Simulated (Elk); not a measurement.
## Cost against accuracy in the optics of InP

Aim: to see which settings the spectrum of InP depends on, and what each costs. The cell comes from an older database entry, whose edges can differ from later determinations, mostly by under a per cent.

Main program and level: Elk 11.2.3 (patched build); DFT, PBE, all-electron APW+lo, Dirac cores, scalar-relativistic bands, independent-particle optical response without local fields.

The database entry behind the starting cell differs from later determinations by our own check (0.1 to 0.3 % short, probably kX units), so it need not match the best structure at ambient conditions.

## 1. Starting point

It takes space group F-43m (No. 216, cubic). Conventional cell: a = 5.861 Å, b = 5.861 Å, c = 5.861 Å, α = 90.00°, β = 90.00°, γ = 90.00°. Nearest to In lie 4 P at 2.54 Å. P has 4 In at 2.54 Å nearest. Farther neighbours are not listed.

## 2. Ground state

The self-consistent density comes first; it also tells whether there is a gap, which decides the occupations and the need for a Drude term.

This step: DFT, PBE, all-electron APW+lo, Dirac cores, scalar-relativistic bands, ground state (Elk 11.2.3 (patched build)).

Input file elk.in:

```
tasks
  0
  120

xctype
  20

nempty
  12

lorbcnd
  .true.

rgkmax
  7.0

swidth
  0.0018375

maxscl
  100

epsengy
  1e-05

sppath
  './'

avec
  0.000000000000 5.537842408216 5.537842408216
  5.537842408216 0.000000000000 5.537842408216
  5.537842408216 5.537842408216 0.000000000000

atoms
  2
  'In.in'
  1
  0.000000000000 0.000000000000 0.000000000000   0.000 0.000 0.000
  'P.in'
  1
  0.750000000000 0.750000000000 0.750000000000   0.000 0.000 0.000

ngridk
  10 10 10
```

Launch:

```bash
$ OMP_NUM_THREADS=4 elk
```

Numbers of over 12 decimals in the logs are rounded to 6 here.

Log:

```text
┌─────────────────────────┐
│ Elk code version 11.2.3 │
└─────────────────────────┘

All units are atomic (Hartree, Bohr, etc.)

┌─────────────────────────────────────────────────┐
│ Ground-state run starting from atomic densities │
└─────────────────────────────────────────────────┘

Lattice vectors :
   0.000000000       5.537842408       5.537842408
   5.537842408       0.000000000       5.537842408
   5.537842408       5.537842408       0.000000000

Reciprocal lattice vectors :
 -0.5672954234      0.5672954234      0.5672954234
[...]
species : 1 (In)
   atom 1                    :    47.40502392     (  0.1536797590E-03)
  species : 2 (P)
   atom 1                    :    13.29194433     (  0.3612108420E-03)
 total in muffin-tins        :    60.69696825
 total calculated charge     :    63.99930470
 total charge                :    64.00000000
 error                       :   0.6952976420E-03

┌──────────────────────────────┐
│ Self-consistent loop stopped │
└──────────────────────────────┘

Warning : core states of species 1 leak from the muffin-tin :   0.1536797590E-03

Warning : core states of species 2 leak from the muffin-tin :   0.3612108420E-03

Wrote STATE.OUT
[key lines of the parts left out:]
total energy                :     -6225.3715612491
```

Wall time 18 s (4 threads of Arm Neoverse V1, shared host); peak memory 0.09 GiB.

Read-outs, printed or worked out from the files:

- total energy: -6225 Ha
- Fermi energy: 4.735 eV
- DOS at the Fermi level: 1.55e-4 states/eV/cell
- gap on the k-mesh: 0.7062 eV
- direct gap on the mesh: 0.7062 eV

There is a gap, 0.71 eV on this mesh (points off the mesh can give less), so no carriers' term is needed.

## 3. Independent particles

With the density converged, the vertical transitions are summed over the zone.

This step: DFT, PBE, all-electron APW+lo, Dirac cores, scalar-relativistic bands, independent-particle optical response without local fields (Elk 11.2.3 (patched build)).

Changes to elk.in since step 2:

```diff
@@ -1,4 +1,6 @@
 tasks
-  0
-  120
+  121
+
+optcomp
+  1 1
 
@@ -17,9 +19,7 @@
 swidth
-  0.0018375
+  0.0055124
 
-maxscl
-  100
-
-epsengy
-  1e-05
+wplot
+  400 100 0
+  0.0 0.51449
```

Launch:

```bash
$ OMP_NUM_THREADS=4 elk
```

Log:

```text
┌─────────────────────────────────┐
│ Elk code version 11.2.3 started │
└─────────────────────────────────┘

Info(readinput): the functional depends on the density's gradient
 muffin-tin radial points multiplied by    2.00000
 (not where nrmtscf is given)

┌────────────────────┐
│ Current task : 121 │
└────────────────────┘
Info(checkmt): changed muffin-tin radius of species 1 (In) from   2.6000 to   2.5707
Info(checkmt): changed muffin-tin radius of species 2 (P) from   2.2000 to   2.1752

Info(dielectric):
 dielectric tensor written to EPSILON_ij.OUT
 optical conductivity written to SIGMA_ij.OUT
 for components
  i = 1, j = 1

┌──────────────────┐
│ Elk code stopped │
└──────────────────┘
```

The job ended after 1.4 s (4 threads; peak memory 0.04 GiB; 5.7 s of CPU time).

Numbers from this step:

- electronic dielectric constant ε∞, mean over x, y and z (by symmetry where fewer were run): 12.81

Sum at mesh points, not converged in k; values under the direct gap are tails of Lorentzian lines. Im ε, E ∥ x against photon energy; read off at these points:

```csv
photon energy (eV),"Im ε, E ∥ x"
0.000,0
0.250,0.407
0.500,1.66
0.750,4.33
1.000,1.38
1.250,1.26
1.500,3.19
1.610,4.79
1.750,3.44
2.000,3.58
2.250,8.92
2.415,9.71
2.500,8.91
2.750,7.85
3.000,9.74
3.250,10.5
3.290,10.8
3.500,8.73
3.750,9.49
4.000,17.7
4.200,24.6
4.250,24.0
4.500,11.9
4.750,12.0
5.000,16.8
5.250,10.8
5.500,8.65
5.750,9.47
6.000,6.59
6.250,6.31
6.500,5.76
6.750,4.77
7.000,3.84
7.250,3.53
7.500,3.09
7.750,2.97
8.000,2.32
8.250,2.15
8.500,1.93
8.750,1.79
9.000,1.59
9.250,1.68
9.500,1.41
9.750,1.02
10.000,1.13
10.250,1.13
10.500,0.858
10.750,0.747
11.000,0.724
11.250,0.630
11.500,0.602
11.750,0.553
12.000,0.483
12.250,0.484
12.500,0.482
12.750,0.458
13.000,0.438
13.250,0.351
13.500,0.318
13.750,0.280
```

## 4. Scissors of 0.25 eV

A scissors shift moves all empty bands up rigidly, as a cheap stand-in for the quasiparticle correction.

Changes to elk.in since step 3:

```diff
@@ -25,2 +25,5 @@
 
+scissor
+  0.009187
+
 sppath
```

Launch:

```bash
$ OMP_NUM_THREADS=4 elk
```

Log:

```text
┌─────────────────────────────────┐
│ Elk code version 11.2.3 started │
└─────────────────────────────────┘

Info(readinput): the functional depends on the density's gradient
 muffin-tin radial points multiplied by    2.00000
 (not where nrmtscf is given)

┌────────────────────┐
│ Current task : 121 │
└────────────────────┘
Info(checkmt): changed muffin-tin radius of species 1 (In) from   2.6000 to   2.5707
Info(checkmt): changed muffin-tin radius of species 2 (P) from   2.2000 to   2.1752

Info(dielectric):
 dielectric tensor written to EPSILON_ij.OUT
 optical conductivity written to SIGMA_ij.OUT
 for components
  i = 1, j = 1

┌──────────────────┐
│ Elk code stopped │
└──────────────────┘
```

Wall time 1.4 s (4 threads); peak memory 0.04 GiB; 5.7 s of CPU time.

Numbers from this step:

| Quantity | Value |
| --- | --- |
| electronic dielectric constant ε∞, mean over x, y and z (by symmetry where fewer were run) | 11.71 |

The Im ε has structure finer than the step of the table below, so its rows give means over 0.5 eV, whole bins alone (the curve runs from 0 to 14.0 eV). Peaks (eV: height): base run 0.70: 4.68, 4.20: 24.6, 5.00: 16.8; scissors of 0.25 eV 0.94: 4.71, 4.45: 24.6, 5.25: 16.9.

The runs together. Table of Im ε by photon energy; means over each step:

```csv
photon energy (eV),base run,scissors of 0.25 eV
0.5,2.16,0.644
1.0,1.87,3.03
1.5,3.06,1.59
2.0,4.67,3.65
2.5,8.50,7.80
3.0,9.27,8.10
3.5,9.40,9.99
4.0,17.7,11.1
4.5,14.3,19.9
5.0,14.5,12.7
5.5,9.25,11.7
6.0,7.02,8.65
6.5,5.77,6.27
7.0,3.98,4.87
7.5,3.23,3.45
8.0,2.41,2.84
8.5,1.97,2.16
9.0,1.65,1.72
9.5,1.37,1.60
10.0,1.09,1.12
10.5,0.879,1.09
11.0,0.706,0.759
11.5,0.599,0.639
12.0,0.491,0.553
12.5,0.478,0.485
13.0,0.418,0.450
13.5,0.319,0.361
```

ε∞ goes from 12.8 to 11.7, at about the same cost with the bands' step included (this step alone took 1.4 s, against 1.4 s).

## 5. Scissors of 0.5 eV

Changes to elk.in since step 4:

```diff
@@ -26,3 +26,3 @@
 scissor
-  0.009187
+  0.018375
```

Launch:

```bash
$ OMP_NUM_THREADS=4 elk
```

Log:

```text
┌─────────────────────────────────┐
│ Elk code version 11.2.3 started │
└─────────────────────────────────┘

Info(readinput): the functional depends on the density's gradient
 muffin-tin radial points multiplied by    2.00000
 (not where nrmtscf is given)

┌────────────────────┐
│ Current task : 121 │
└────────────────────┘
Info(checkmt): changed muffin-tin radius of species 1 (In) from   2.6000 to   2.5707
Info(checkmt): changed muffin-tin radius of species 2 (P) from   2.2000 to   2.1752

Info(dielectric):
 dielectric tensor written to EPSILON_ij.OUT
 optical conductivity written to SIGMA_ij.OUT
 for components
  i = 1, j = 1

┌──────────────────┐
│ Elk code stopped │
└──────────────────┘
```

Wall time 1.4 s (4 threads); peak memory 0.04 GiB; 5.7 s of CPU time.

Numbers from this step:

* electronic dielectric constant ε∞, mean over x, y and z (by symmetry where fewer were run): 10.87

The Im ε has structure finer than the step of the table below, so its rows give means over 0.5 eV, whole bins alone (the curve runs from 0 to 14.0 eV). Peaks (eV: height): base run 0.70: 4.68, 4.20: 24.6, 5.00: 16.8; scissors of 0.5 eV 1.23: 4.71, 4.72: 24.6, 5.49: 16.8.

The runs together. Im ε against photon energy; means over each step:

```csv
photon energy (eV),base run,scissors of 0.5 eV
0.5,2.16,0.278
1.0,1.87,2.27
1.5,3.06,1.93
2.0,4.67,3.10
2.5,8.50,4.70
3.0,9.27,8.52
3.5,9.40,9.29
4.0,17.7,9.41
4.5,14.3,17.7
5.0,14.5,14.3
5.5,9.25,14.5
6.0,7.02,9.26
6.5,5.77,7.02
7.0,3.98,5.77
7.5,3.23,3.99
8.0,2.41,3.24
8.5,1.97,2.41
9.0,1.65,1.97
9.5,1.37,1.65
10.0,1.09,1.37
10.5,0.879,1.09
11.0,0.706,0.880
11.5,0.599,0.708
12.0,0.491,0.601
12.5,0.478,0.492
13.0,0.418,0.479
13.5,0.319,0.419
```

ε∞ goes from 12.8 to 10.9, at about the same cost with the bands' step included (this step alone took 1.4 s, against 1.4 s).

## 6. Scissors of 0.75 eV

Changes to elk.in since step 5:

```diff
@@ -26,3 +26,3 @@
 scissor
-  0.018375
+  0.027562
```

Launch:

```bash
$ OMP_NUM_THREADS=4 elk
```

Log:

```text
┌─────────────────────────────────┐
│ Elk code version 11.2.3 started │
└─────────────────────────────────┘

Info(readinput): the functional depends on the density's gradient
 muffin-tin radial points multiplied by    2.00000
 (not where nrmtscf is given)

┌────────────────────┐
│ Current task : 121 │
└────────────────────┘
Info(checkmt): changed muffin-tin radius of species 1 (In) from   2.6000 to   2.5707
Info(checkmt): changed muffin-tin radius of species 2 (P) from   2.2000 to   2.1752

Info(dielectric):
 dielectric tensor written to EPSILON_ij.OUT
 optical conductivity written to SIGMA_ij.OUT
 for components
  i = 1, j = 1

┌──────────────────┐
│ Elk code stopped │
└──────────────────┘
```

Run time: 1.4 s. Hardware: 4 threads; peak memory 0.04 GiB; 5.7 s of CPU time.

Numbers from this step:

| Item | Value |
| --- | --- |
| electronic dielectric constant ε∞, mean over x, y and z (by symmetry where fewer were run) | 10.19 |
| main peak of Im epsilon, first axis | 4.958 eV |

The runs together. Table of Im ε by photon energy; read off at these points:

```csv
photon energy (eV),base run,scissors of 0.75 eV
0.000,0,0
0.250,0.407,0.0696
0.500,1.66,0.155
0.750,4.33,0.290
1.000,1.38,0.592
1.250,1.26,1.79
1.500,3.19,4.44
1.610,4.79,2.59
1.750,3.44,1.46
2.000,3.58,1.32
2.250,8.92,3.24
2.415,9.71,4.61
2.500,8.91,3.50
2.750,7.85,3.63
3.000,9.74,8.95
3.250,10.5,8.94
3.290,10.8,8.14
3.500,8.73,7.89
3.750,9.49,9.77
4.000,17.7,10.6
4.200,24.6,8.94
4.250,24.0,8.77
4.500,11.9,9.52
4.750,12.0,17.7
4.970,16.7,24.6
5.000,16.8,24.1
5.250,10.8,11.8
5.500,8.65,12.0
5.750,9.47,16.8
6.000,6.59,10.8
6.250,6.31,8.66
6.500,5.76,9.48
6.750,4.77,6.60
7.000,3.84,6.32
7.250,3.53,5.77
7.500,3.09,4.77
7.750,2.97,3.85
8.000,2.32,3.54
8.250,2.15,3.10
8.500,1.93,2.98
8.750,1.79,2.32
9.000,1.59,2.15
9.250,1.68,1.93
9.500,1.41,1.79
9.750,1.02,1.59
10.000,1.13,1.68
10.250,1.13,1.41
10.500,0.858,1.03
10.750,0.747,1.13
11.000,0.724,1.13
11.250,0.630,0.860
11.500,0.602,0.749
11.750,0.553,0.726
12.000,0.483,0.632
12.250,0.484,0.605
12.500,0.482,0.555
12.750,0.458,0.485
13.000,0.438,0.486
13.250,0.351,0.483
13.500,0.318,0.460
13.750,0.280,0.440
```

ε∞ goes from 12.8 to 10.2, at about the same cost with the bands' step included (this step alone took 1.4 s, against 1.4 s).

## 7. Scissors of 1 eV

Changes to elk.in since step 6:

```diff
@@ -26,3 +26,3 @@
 scissor
-  0.027562
+  0.036749
```

Launch:

```bash
$ OMP_NUM_THREADS=4 elk
```

Log:

```text
┌─────────────────────────────────┐
│ Elk code version 11.2.3 started │
└─────────────────────────────────┘

Info(readinput): the functional depends on the density's gradient
 muffin-tin radial points multiplied by    2.00000
 (not where nrmtscf is given)

┌────────────────────┐
│ Current task : 121 │
└────────────────────┘
Info(checkmt): changed muffin-tin radius of species 1 (In) from   2.6000 to   2.5707
Info(checkmt): changed muffin-tin radius of species 2 (P) from   2.2000 to   2.1752

Info(dielectric):
 dielectric tensor written to EPSILON_ij.OUT
 optical conductivity written to SIGMA_ij.OUT
 for components
  i = 1, j = 1

┌──────────────────┐
│ Elk code stopped │
└──────────────────┘
```

The job ended after 1.4 s (4 threads; peak memory 0.04 GiB; 5.7 s of CPU time).

This step gave:

```
electronic dielectric constant ε∞, mean over x, y and z (by symmetry where fewer were run) : 9.627
main peak of Im epsilon, first axis                                                        : 5.208 eV
```

The Im ε has structure finer than the step of the table below, so its rows give means over 0.5 eV, whole bins alone (the curve runs from 0 to 14.0 eV). Peaks (eV: height): base run 0.70: 4.68, 4.20: 24.6, 5.00: 16.8; scissors of 1 eV 1.72: 4.80, 5.21: 24.7, 6.02: 16.8.

The runs together. The Im ε by photon energy; means over each step:

```csv
photon energy (eV),base run,scissors of 1 eV
0.5,2.16,0.111
1.0,1.87,0.340
1.5,3.06,2.31
2.0,4.67,1.96
2.5,8.50,3.12
3.0,9.27,4.72
3.5,9.40,8.54
4.0,17.7,9.30
4.5,14.3,9.42
5.0,14.5,17.7
5.5,9.25,14.3
6.0,7.02,14.5
6.5,5.77,9.27
7.0,3.98,7.02
7.5,3.23,5.78
8.0,2.41,3.99
8.5,1.97,3.24
9.0,1.65,2.41
9.5,1.37,1.97
10.0,1.09,1.66
10.5,0.879,1.37
11.0,0.706,1.09
11.5,0.599,0.882
12.0,0.491,0.709
12.5,0.478,0.602
13.0,0.418,0.493
13.5,0.319,0.480
```

ε∞ goes from 12.8 to 9.63, at about the same cost with the bands' step included (this step alone took 1.4 s, against 1.4 s).

## 8. Scissors of 1.5 eV

The gap is opened by hand; the transitions move up and the static response falls.

Changes to elk.in since step 7:

```diff
@@ -26,3 +26,3 @@
 scissor
-  0.036749
+  0.055124
```

Launch:

```bash
$ OMP_NUM_THREADS=4 elk
```

Log:

```text
┌─────────────────────────────────┐
│ Elk code version 11.2.3 started │
└─────────────────────────────────┘

Info(readinput): the functional depends on the density's gradient
 muffin-tin radial points multiplied by    2.00000
 (not where nrmtscf is given)

┌────────────────────┐
│ Current task : 121 │
└────────────────────┘
Info(checkmt): changed muffin-tin radius of species 1 (In) from   2.6000 to   2.5707
Info(checkmt): changed muffin-tin radius of species 2 (P) from   2.2000 to   2.1752

Info(dielectric):
 dielectric tensor written to EPSILON_ij.OUT
 optical conductivity written to SIGMA_ij.OUT
 for components
  i = 1, j = 1

┌──────────────────┐
│ Elk code stopped │
└──────────────────┘
```

Run time: 1.4 s. Hardware: 4 threads; peak memory 0.04 GiB; 5.7 s of CPU time.

Numbers from this step:

| Property | Result |
| --- | --- |
| electronic dielectric constant ε∞, mean over x, y and z (by symmetry where fewer were run) | 8.719 |
| main peak of Im epsilon, first axis | 5.708 eV |

The Im ε has structure finer than the step of the table below, so its rows give means over 0.5 eV, whole bins alone (the curve runs from 0 to 14.0 eV). Peaks (eV: height): base run 0.70: 4.68, 4.20: 24.6, 5.00: 16.8; scissors of 1.5 eV 2.21: 4.83, 5.70: 24.7, 6.51: 16.9.

The runs together. Im ε against photon energy; means over each step:

```csv
photon energy (eV),base run,scissors of 1.5 eV
0.5,2.16,0.0629
1.0,1.87,0.152
1.5,3.06,0.369
2.0,4.67,2.33
2.5,8.50,1.98
3.0,9.27,3.14
3.5,9.40,4.72
4.0,17.7,8.55
4.5,14.3,9.31
5.0,14.5,9.42
5.5,9.25,17.7
6.0,7.02,14.3
6.5,5.77,14.5
7.0,3.98,9.27
7.5,3.23,7.03
8.0,2.41,5.78
8.5,1.97,3.99
9.0,1.65,3.24
9.5,1.37,2.42
10.0,1.09,1.97
10.5,0.879,1.66
11.0,0.706,1.37
11.5,0.599,1.10
12.0,0.491,0.883
12.5,0.478,0.710
13.0,0.418,0.603
13.5,0.319,0.494
```

ε∞ goes from 12.8 to 8.72, at about the same cost with the bands' step included (this step alone took 1.4 s, against 1.4 s).

## 9. Scissors of 2 eV

Changes to elk.in since step 8:

```diff
@@ -26,3 +26,3 @@
 scissor
-  0.055124
+  0.073499
```

Launch:

```bash
$ OMP_NUM_THREADS=4 elk
```

Log:

```text
┌─────────────────────────────────┐
│ Elk code version 11.2.3 started │
└─────────────────────────────────┘

Info(readinput): the functional depends on the density's gradient
 muffin-tin radial points multiplied by    2.00000
 (not where nrmtscf is given)

┌────────────────────┐
│ Current task : 121 │
└────────────────────┘
Info(checkmt): changed muffin-tin radius of species 1 (In) from   2.6000 to   2.5707
Info(checkmt): changed muffin-tin radius of species 2 (P) from   2.2000 to   2.1752

Info(dielectric):
 dielectric tensor written to EPSILON_ij.OUT
 optical conductivity written to SIGMA_ij.OUT
 for components
  i = 1, j = 1

┌──────────────────┐
│ Elk code stopped │
└──────────────────┘
```

Elapsed: 1.4 s, on 4 threads; peak memory 0.04 GiB.

Numbers from this step:

```
electronic dielectric constant ε∞, mean over x, y and z (by symmetry where fewer were run) : 8.011
main peak of Im epsilon, first axis                                                        : 6.208 eV
```

The Im ε has structure finer than the step of the table below, so its rows give means over 0.5 eV, whole bins alone (the curve runs from 0 to 14.0 eV). Peaks (eV: height): base run 0.70: 4.68, 4.20: 24.6, 5.00: 16.8; scissors of 2 eV 2.69: 4.81, 6.19: 24.6, 7.00: 16.9.

The runs together. The Im ε by photon energy; means over each step:

```csv
photon energy (eV),base run,scissors of 2 eV
0.5,2.16,0.0414
1.0,1.87,0.0923
1.5,3.06,0.174
2.0,4.67,0.387
2.5,8.50,2.34
3.0,9.27,1.99
3.5,9.40,3.15
4.0,17.7,4.73
4.5,14.3,8.55
5.0,14.5,9.31
5.5,9.25,9.43
6.0,7.02,17.7
6.5,5.77,14.3
7.0,3.98,14.6
7.5,3.23,9.27
8.0,2.41,7.03
8.5,1.97,5.78
9.0,1.65,3.99
9.5,1.37,3.24
10.0,1.09,2.42
10.5,0.879,1.98
11.0,0.706,1.66
11.5,0.599,1.37
12.0,0.491,1.10
12.5,0.478,0.884
13.0,0.418,0.711
13.5,0.319,0.604
```

ε∞ goes from 12.8 to 8.01, at about the same cost with the bands' step included (this step alone took 1.4 s, against 1.4 s).

## 10. Scissors of 3 eV

Changes to elk.in since step 9:

```diff
@@ -26,3 +26,3 @@
 scissor
-  0.073499
+  0.110248
```

Launch:

```bash
$ OMP_NUM_THREADS=4 elk
```

Log:

```text
┌─────────────────────────────────┐
│ Elk code version 11.2.3 started │
└─────────────────────────────────┘

Info(readinput): the functional depends on the density's gradient
 muffin-tin radial points multiplied by    2.00000
 (not where nrmtscf is given)

┌────────────────────┐
│ Current task : 121 │
└────────────────────┘
Info(checkmt): changed muffin-tin radius of species 1 (In) from   2.6000 to   2.5707
Info(checkmt): changed muffin-tin radius of species 2 (P) from   2.2000 to   2.1752

Info(dielectric):
 dielectric tensor written to EPSILON_ij.OUT
 optical conductivity written to SIGMA_ij.OUT
 for components
  i = 1, j = 1

┌──────────────────┐
│ Elk code stopped │
└──────────────────┘
```

It took 1.4 s on 4 threads; peak memory 0.04 GiB; 5.7 s of CPU time.

Read-outs, printed or worked out from the files:

| Item | Value |
| --- | --- |
| electronic dielectric constant ε∞, mean over x, y and z (by symmetry where fewer were run) | 6.957 |
| main peak of Im epsilon, first axis | 7.208 eV |

The Im ε has structure finer than the step of the table below, so its rows give means over 0.5 eV, whole bins alone (the curve runs from 0 to 14.0 eV). Peaks (eV: height): base run 0.70: 4.68, 4.20: 24.6, 5.00: 16.8; scissors of 3 eV 3.71: 4.85, 7.21: 24.7, 8.01: 16.9.

The runs together. Table of Im ε by photon energy; means over each step:

```csv
photon energy (eV),base run,scissors of 3 eV
0.5,2.16,0.0220
1.0,1.87,0.0464
1.5,3.06,0.0768
2.0,4.67,0.120
2.5,8.50,0.196
3.0,9.27,0.405
3.5,9.40,2.36
4.0,17.7,2.00
4.5,14.3,3.15
5.0,14.5,4.74
5.5,9.25,8.56
6.0,7.02,9.32
6.5,5.77,9.43
7.0,3.98,17.7
7.5,3.23,14.3
8.0,2.41,14.6
8.5,1.97,9.28
9.0,1.65,7.03
9.5,1.37,5.78
10.0,1.09,4.00
10.5,0.879,3.25
11.0,0.706,2.42
11.5,0.599,1.98
12.0,0.491,1.66
12.5,0.478,1.37
13.0,0.418,1.10
13.5,0.319,0.886
```

ε∞ goes from 12.8 to 6.96, at about the same cost with the bands' step included (this step alone took 1.4 s, against 1.4 s).

(Part 1 of 2 ends here.)

[Machine, clock and banner lines and Python warnings are left out of the logs.]

[Logs are printed without paths, hosts, clocks, repeated set-up lines and the standing remarks that a program may print on its own settings, such as how far it seeks lower states.]

[Hosts, paths, dates, database ids (printed as entryN), source tags and the programs' standing remarks are cut or masked in the printed files.]
